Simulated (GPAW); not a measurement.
# Calculated records

### Energy-loss spectra of GaN at finite momentum

The structure is hexagonal, space group P6_3mc (No. 186). Conventional cell: a = 3.180 Å, b = 3.180 Å, c = 5.166 Å, α = 90.00°, β = 90.00°, γ = 120.00°. Nearest to Ga lie 4 N at 1.94 to 1.95 Å. N has 4 Ga at 1.94 to 1.95 Å nearest. Farther neighbours and most contacts between anions are not listed.

```xyz
4
Lattice="3.1800 0.0000 0.0000 -1.5900 2.7540 0.0000 0.0000 0.0000 5.1660" Properties=species:S:1:pos:R:3 pbc="T T T"
Ga    1.5900    0.9180    2.5830
Ga    0.0000    1.8360    0.0000
N     1.5900    0.9180    4.5203
N     0.0000    1.8360    1.9373
```

| Quantity | Value |
| --- | --- |
| method | DFT, LDA, plane-wave PAW (GPAW data sets), scalar-relativistic, RPA, finite momentum transfer (and 3 further levels or steps) |
| program | GPAW 26.7.0 |
| settings of one run | response mesh 12×12×6, line width 0.15 eV, local field cutoff 50 eV, cutoff 450 eV, momentum 0.203 Å⁻¹, RPA kernel |
| cost | 4 runs, 77 s in all on 1 thread of Arm Neoverse V2, shared host (the runs of this entry) |
| notes | The database entry behind the starting cell differs from later determinations by our own check (about 0.3 % short, ideal inner coordinate). The window ends at 27 eV, and stronger loss can lie above it. Excitons are missing, and the LDA gap shifts the onset of loss. |
| centre of weight of the strongest loss peak in the window (loss at finite momentum, q = 0.20 per Å) | 22.0 eV |
| centre of weight of the strongest loss peak in the window (loss with ALDA, q = 0.41 per Å) | 22.6 eV |

At q = 0.20 Å⁻¹ the loss function has distinct maxima near 20.7 eV, 21.8 eV, 22.8 eV and 23.5 eV.  Loss at finite momentum: the centre of weight of the main loss peak, taken over the points above half height, moves from 22.0 eV at q = 0.20 Å⁻¹ to 23.5 eV at 0.61 Å⁻¹.

[Machine, clock and banner lines and Python warnings are left out of the logs.]

[Logs are printed without paths, hosts, clocks, repeated set-up lines and the standing remarks that a program may print on its own settings, such as how far it seeks lower states.]

[Hosts, paths, dates, database ids (printed as entryN), source tags and the programs' standing remarks are cut or masked in the printed files.]
